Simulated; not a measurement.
# Cost against accuracy in the optics of Fe

Settings are changed, step by step, from a base run on Fe. The cell comes from an older database entry, whose edges can differ from later determinations, mostly by under a per cent.

Method: DFT, PBE, plane-wave PAW, default files, scalar-relativistic, independent-particle optical response without local fields.

The database entry behind the starting cell differs from later determinations by our own check (an axis about 0.7 % long against later determinations), so it need not match the best structure at ambient conditions.

### Step 1. The starting structure

It takes space group Im-3m (No. 229, cubic). Conventional cell: a = 2.886 Å, b = 2.886 Å, c = 2.886 Å, α = 90.00°, β = 90.00°, γ = 90.00°. Fe has 8 Fe at 2.50 Å nearest.

### Step 2. Spectrum

With the density converged, the vertical transitions are summed over the zone.

Contents of input.yaml:

```yaml
crystal:
  lattice:
    - [-1.443, 1.443, 1.443]
    - [1.443, -1.443, 1.443]
    - [1.443, 1.443, -1.443]
  atoms:
    - { symbol: Fe, position: [0.0, 0.0, 0.0], spin: 3.0 }
magnetization:
  spin_polarized: true
kpoints:
  mp_grid: { grid: [14, 14, 14] }
scf:
  occupations: { method: fermi_dirac, width: 0.05 }
hamiltonian:
  xc: pbe
  pseudopotentials: { kind: paw }
output:
  optics:
    e_range: [0, 20]
    de: 0.05
    sigma: 0.1
    drude_damping: 0.05
    nscf_kmesh: { grid: [16, 16, 16] }
    bands: { spectra_wanted_up_to: 20 }
```

Started as:

```console
$ dft run input.yaml --threads 4 --pin off --max-ram 8192MiB --backend cpu --events-out ev --progress --plain --runs-dir out
```

Numbers of over 12 decimals in the logs are rounded to 6 here.

What it wrote:

```text
[...]
Crystal: 1 atoms, lattice volume = 12.019 Å³
Basis set: ecut = 420 eV, 225 PW (Γ)
Bands: 14, of which v1, the nominal top of the filled ones, is band 8 counted from 1 (7 counted from 0)
[...]
Space group: Im-3m (ITA 229), of the structure as read, at distance tolerance 2.3e-5 Å
[...]
k-points: 104 of 2744
[...]
SCF 1 converged in 13 iterations: F = -4480.468527 eV  dr2 = 1.24e-14
[...]
SCF converged after 13 iterations
Magnetization: 2.2536 μB (9.1268 up, 6.8732 down)
[...]
Free energy (F): -4480.468527 eV
[...]
Fermi energy:    17.247956 eV
[...]
(head of the table of spectra)
# intraband_term = drude
# n_periodic_directions = 3
# eps1_interband_at_0(xx yy zz xy xz yz) = 131.256679 131.256679 131.256679 0.000000 0.000000 0.000000
# eps1_interband_at_0_completed(xx yy zz) = 131.361014 131.361014 131.361014
# k_sum = mesh_cells
# eps2_relative_error = 0.0016
# drude_weight_relative_error = 0.0077
# eps1_interband_at_0_relative_error = 0.0037
# f_sum_interband_n_eff(xx yy zz) = 6.852627 6.852627 6.852627
# f_sum_interband_n_eff_momentum_only(xx yy zz) = 3.920598 3.920598 3.920598
# fermi_ev = 17.264860
# fermi_mp_grid = 16 16 16
# fermi_mp_shift = 0 0 0
# occupation_method = fermi_dirac
# smearing_width_ev = 5e-2
# drude_damping_ev = 5e-2
# drude_plasma_energy_squared_ev2(xx yy zz xy xz yz) = 40.422275 40.422275 40.422275 -0.000000 -0.000000 0.000000
# drude_plasma_energy_ev(xx yy zz) = 6.357851 6.357851 6.357851
# f_sum_intraband_n_eff(xx yy zz) = 0.352343 0.352343 0.352343
# f_sum_n_eff(xx yy zz) = 7.204970 7.204970 7.204970 of n_electrons = 16.000000
```

Elapsed: 37 s, on 4 threads of Intel Xeon at 2.50GHz (Skylake/Cascade Lake), shared host; peak memory 1.1 GiB; 2.1 min of CPU time.

Numbers from this step:

* magnetization: 2.254 μB
* absolute magnetization: 2.378 μB
* site moments: 2.306 μB
* main peak of the optical conductivity above 1 eV, first axis: 2.874 eV
* Drude plasma energy, first axis: 6.358 eV
* bands summed: 19
* spectra valid up to: 32.01 eV
* program's estimate of the k-sum error in Im epsilon: 0.16 %
* electrons in the f-sum: 7.205

The Im ε, any direction has structure finer than the step of the table below, so its rows give means over 1 eV, whole bins alone (the curve runs from 0.3 to 20 eV). Peaks (eV: height): 2.5: 27.3, 6.2: 7.51.

The Im ε, any direction by photon energy; means over each step:

| photon energy (eV) | Im ε, any direction |
| --- | --- |
| 1 | 38.2 |
| 2 | 24.2 |
| 3 | 23.2 |
| 4 | 7.33 |
| 5 | 4.95 |
| 6 | 4.64 |
| 7 | 3.65 |
| 8 | 1.92 |
| 9 | 2.85 |
| 10 | 2.93 |
| 11 | 2.34 |
| 12 | 2.32 |
| 13 | 1.97 |
| 14 | 1.63 |
| 15 | 1.37 |
| 16 | 1.20 |
| 17 | 1.13 |
| 18 | 1.24 |
| 19 | 1.40 |

### Step 3. Functional LDA

The cell stays as it is, so only the potential changes with the functional.

This step: DFT, LDA, plane-wave PAW, default files, scalar-relativistic, independent-particle optical response without local fields.

input.yaml: that of step 2 with these lines changed.

```diff
@@ -14,3 +14,3 @@
 hamiltonian:
-  xc: pbe
+  xc: lda
   pseudopotentials: { kind: paw }
```

What it wrote:

```text
[...]
Crystal: 1 atoms, lattice volume = 12.019 Å³
Basis set: ecut = 420 eV, 225 PW (Γ)
Bands: 14, of which v1, the nominal top of the filled ones, is band 8 counted from 1 (7 counted from 0)
[...]
k-points: 104 of 2744
[...]
SCF 1 converged in 12 iterations: F = -4419.799226 eV  dr2 = 9.77e-16
[...]
SCF converged after 12 iterations
Magnetization: 2.2317 μB (9.1159 up, 6.8841 down)
[...]
Free energy (F): -4419.799226 eV
[...]
Fermi energy:    16.880495 eV
[...]
(head of the table of spectra)
# intraband_term = drude
# n_periodic_directions = 3
[...]
# eps1_interband_at_0_completed(xx yy zz) = 132.045026 132.045026 132.045026
# k_sum = mesh_cells
# eps2_relative_error = 0.0015
# drude_weight_relative_error = 0.0091
# eps1_interband_at_0_relative_error = 0.0037
# f_sum_interband_n_eff(xx yy zz) = 6.845754 6.845754 6.845754
# f_sum_interband_n_eff_momentum_only(xx yy zz) = 3.937510 3.937510 3.937510
# fermi_ev = 16.902410
# fermi_mp_grid = 16 16 16
# fermi_mp_shift = 0 0 0
# occupation_method = fermi_dirac
# smearing_width_ev = 5e-2
# drude_damping_ev = 5e-2
[...]
# drude_plasma_energy_ev(xx yy zz) = 6.414008 6.414008 6.414008
# f_sum_intraband_n_eff(xx yy zz) = 0.358594 0.358594 0.358594
# f_sum_n_eff(xx yy zz) = 7.204348 7.204348 7.204348 of n_electrons = 16.000000
```

Run time: 38 s. Hardware: 4 threads; peak memory 1.1 GiB.

Read-outs, printed or worked out from the files:

| Property | Result |
| --- | --- |
| magnetization | 2.232 μB |
| absolute magnetization | 2.298 μB |
| site moments | 2.249 μB |
| main peak of the optical conductivity above 1 eV, first axis | 2.705 eV |
| Drude plasma energy, first axis | 6.414 eV |
| spectra valid up to | 31.71 eV |
| program's estimate of the k-sum error in Im epsilon | 0.15 % |
| electrons in the f-sum | 7.204 |

The Im ε has structure finer than the step of the table below, so its rows give means over 0.5 eV, whole bins alone (the curve runs from 0.3 to 20 eV). Peaks (eV: height): base run 2.55: 27.3, 6.25: 7.51; functional LDA 6.00: 7.16.

The runs together. The Im ε by photon energy; means over each step:

| photon energy (eV) | base run | functional LDA |
| --- | --- | --- |
| 1.0 | 37.2 | 40.1 |
| 1.5 | 26.2 | 28.4 |
| 2.0 | 23.6 | 27.0 |
| 2.5 | 26.0 | 28.7 |
| 3.0 | 23.9 | 21.6 |
| 3.5 | 14.8 | 12.6 |
| 4.0 | 6.57 | 6.32 |
| 4.5 | 5.18 | 4.71 |
| 5.0 | 5.18 | 5.41 |
| 5.5 | 3.61 | 3.80 |
| 6.0 | 4.14 | 5.86 |
| 6.5 | 6.23 | 5.12 |
| 7.0 | 3.34 | 2.93 |
| 7.5 | 2.22 | 2.07 |
| 8.0 | 1.76 | 1.81 |
| 8.5 | 2.33 | 2.35 |
| 9.0 | 2.83 | 2.74 |
| 9.5 | 3.25 | 3.12 |
| 10.0 | 2.94 | 2.84 |
| 10.5 | 2.45 | 2.38 |
| 11.0 | 2.27 | 2.28 |
| 11.5 | 2.39 | 2.35 |
| 12.0 | 2.35 | 2.32 |
| 12.5 | 2.17 | 2.13 |
| 13.0 | 1.96 | 1.93 |
| 13.5 | 1.78 | 1.76 |
| 14.0 | 1.63 | 1.61 |
| 14.5 | 1.49 | 1.46 |
| 15.0 | 1.37 | 1.34 |
| 15.5 | 1.27 | 1.25 |
| 16.0 | 1.20 | 1.18 |
| 16.5 | 1.15 | 1.13 |
| 17.0 | 1.12 | 1.11 |
| 17.5 | 1.15 | 1.14 |
| 18.0 | 1.22 | 1.22 |
| 18.5 | 1.38 | 1.37 |
| 19.0 | 1.43 | 1.41 |
| 19.5 | 1.31 | 1.36 |

The conductivity's main peak above 1 eV goes from 2.87 to 2.71 eV and the Drude plasma energy along the first axis goes from 6.36 to 6.41 eV, at about the same cost.

### Step 4. Functional r2SCAN

Against step 2, at the same geometry, the functional and the cutoff change.

One rung up from the GGA: a meta-GGA.

This step: DFT, r2SCAN, plane-wave PAW, default files, scalar-relativistic, independent-particle optical response without local fields.

input.yaml: that of step 3 with these lines changed.

```diff
@@ -14,3 +14,3 @@
 hamiltonian:
-  xc: lda
+  xc: r2scan
   pseudopotentials: { kind: paw }
```

Total energies of two functionals don't compare. The cutoff isn't typed and follows the default for these files.

What it wrote:

```text
[...]
Crystal: 1 atoms, lattice volume = 12.019 Å³
Basis set: ecut = 500 eV, 321 PW (Γ), exchange–correlation on 80×80×80 points (64 copies of the dense FFT grid, shifted against one another)
Bands: 14, of which v1, the nominal top of the filled ones, is band 8 counted from 1 (7 counted from 0)
[...]
k-points: 104 of 2744
[...]
SCF 1 converged in 19 iterations: F = -4485.890516 eV  dr2 = 5.19e-13
[...]
SCF converged after 19 iterations
Magnetization: 2.6869 μB (9.3435 up, 6.6565 down)
[...]
Free energy (F): -4485.890516 eV
[...]
Fermi energy:    17.320576 eV
[...]
(head of the table of spectra)
# intraband_term = drude
# n_periodic_directions = 3
[...]
# eps1_interband_at_0_completed(xx yy zz) = 45.689394 45.689394 45.689394
# k_sum = mesh_cells
# eps2_relative_error = 0.0016
# drude_weight_relative_error = 0.0021
# eps1_interband_at_0_relative_error = 0.0042
# f_sum_interband_n_eff(xx yy zz) = 7.067785 7.067785 7.067785
# f_sum_interband_n_eff_momentum_only(xx yy zz) = 3.608794 3.608794 3.608794
# fermi_ev = 17.327838
# fermi_mp_grid = 16 16 16
# fermi_mp_shift = 0 0 0
# occupation_method = fermi_dirac
# smearing_width_ev = 5e-2
# drude_damping_ev = 5e-2
[...]
# drude_plasma_energy_ev(xx yy zz) = 7.044388 7.044388 7.044388
# f_sum_intraband_n_eff(xx yy zz) = 0.432545 0.432545 0.432545
# f_sum_n_eff(xx yy zz) = 7.500330 7.500330 7.500330 of n_electrons = 16.000000
```

The job ended after 61 s (4 threads; peak memory 1.1 GiB).

Numbers from this step:

```
magnetization                                                : 2.687 μB
absolute magnetization                                       : 3.018 μB
site moments                                                 : 2.844 μB
main peak of the optical conductivity above 1 eV, first axis : 3.658 eV
Drude plasma energy, first axis                              : 7.044 eV
spectra valid up to                                          : 33.73 eV
program's estimate of the k-sum error in Im epsilon          : 0.16 %
electrons in the f-sum                                       : 7.500
```

The Im ε has structure finer than the step of the table below, so its rows give means over 0.5 eV, whole bins alone (the curve runs from 0.3 to 20 eV). Peaks (eV: height): base run 2.55: 27.3, 6.25: 7.51; functional r2SCAN 1.80: 17.7, 3.60: 19.9, 7.40: 6.41.

The runs together. Im ε against photon energy; means over each step:

| photon energy (eV) | base run | functional r2SCAN |
| --- | --- | --- |
| 1.0 | 37.2 | 11.1 |
| 1.5 | 26.2 | 15.5 |
| 2.0 | 23.6 | 17.3 |
| 2.5 | 26.0 | 15.4 |
| 3.0 | 23.9 | 14.9 |
| 3.5 | 14.8 | 18.9 |
| 4.0 | 6.57 | 16.5 |
| 4.5 | 5.18 | 7.81 |
| 5.0 | 5.18 | 5.44 |
| 5.5 | 3.61 | 4.13 |
| 6.0 | 4.14 | 2.96 |
| 6.5 | 6.23 | 2.29 |
| 7.0 | 3.34 | 2.33 |
| 7.5 | 2.22 | 5.86 |
| 8.0 | 1.76 | 3.75 |
| 8.5 | 2.33 | 2.14 |
| 9.0 | 2.83 | 1.84 |
| 9.5 | 3.25 | 2.78 |
| 10.0 | 2.94 | 3.60 |
| 10.5 | 2.45 | 3.58 |
| 11.0 | 2.27 | 2.88 |
| 11.5 | 2.39 | 2.44 |
| 12.0 | 2.35 | 2.50 |
| 12.5 | 2.17 | 2.56 |
| 13.0 | 1.96 | 2.38 |
| 13.5 | 1.78 | 2.13 |
| 14.0 | 1.63 | 1.93 |
| 14.5 | 1.49 | 1.76 |
| 15.0 | 1.37 | 1.62 |
| 15.5 | 1.27 | 1.48 |
| 16.0 | 1.20 | 1.36 |
| 16.5 | 1.15 | 1.27 |
| 17.0 | 1.12 | 1.19 |
| 17.5 | 1.15 | 1.12 |
| 18.0 | 1.22 | 1.10 |
| 18.5 | 1.38 | 1.13 |
| 19.0 | 1.43 | 1.20 |
| 19.5 | 1.31 | 1.16 |

The conductivity's main peak above 1 eV goes from 2.87 to 3.66 eV and the Drude plasma energy along the first axis goes from 6.36 to 7.04 eV, at 1.6 times the base run's time.

### Step 5. Cost and result

Times are for 4 threads of Intel Xeon at 2.50GHz (Skylake/Cascade Lake), shared host. The series side by side:

```
no.                run  main peak of the optical conductivity above 1 eV, first axis (eV)  Drude plasma energy, first axis (eV)  time  memory (GiB)
  1           spectrum                                                              2.874                                 6.358  37 s           1.1
  2     functional LDA                                                              2.705                                 6.414  38 s           1.1
  3  functional r2SCAN                                                              3.658                                 7.044  61 s           1.1
```

### Step 6. What came out

```
main peak of the optical conductivity above 1 eV, first axis : 2.87 eV
Drude plasma energy, first axis                              : 6.36 eV
```

The Drude plasma energy along the first axis moves most in “functional r2SCAN” (+11 %). It changes by under 1 % in “functional LDA”. Along x the bare Drude plasma energy is 6.4 eV; Re ε first rises through zero at 2.15 eV, far lower, because interband transitions screen the carriers. Im ε is 23 there, so the loss peak at that energy is weak. In the base run ε includes the program's bounded estimate of what the bands above those summed add. The carriers' damping of 0.05 eV is typed, not computed; at 0.8 eV the carriers give 9 % of Im ε along the first axis; the rest comes from the sum over bands, which at low energy also holds close bands and the noise of the mesh. The magnetic state comes from one start and need not be the lowest. The Fermi-Dirac width of 0.05 eV acts as an electron temperature of 580 K in the carriers' term.

[Logs are printed without paths, hosts, clocks, repeated set-up lines and the standing remarks that a program may print on its own settings, such as how far it seeks lower states.]

[Hosts, paths, dates, database ids (printed as entryN), source tags and the programs' standing remarks are cut or masked in the printed files.]
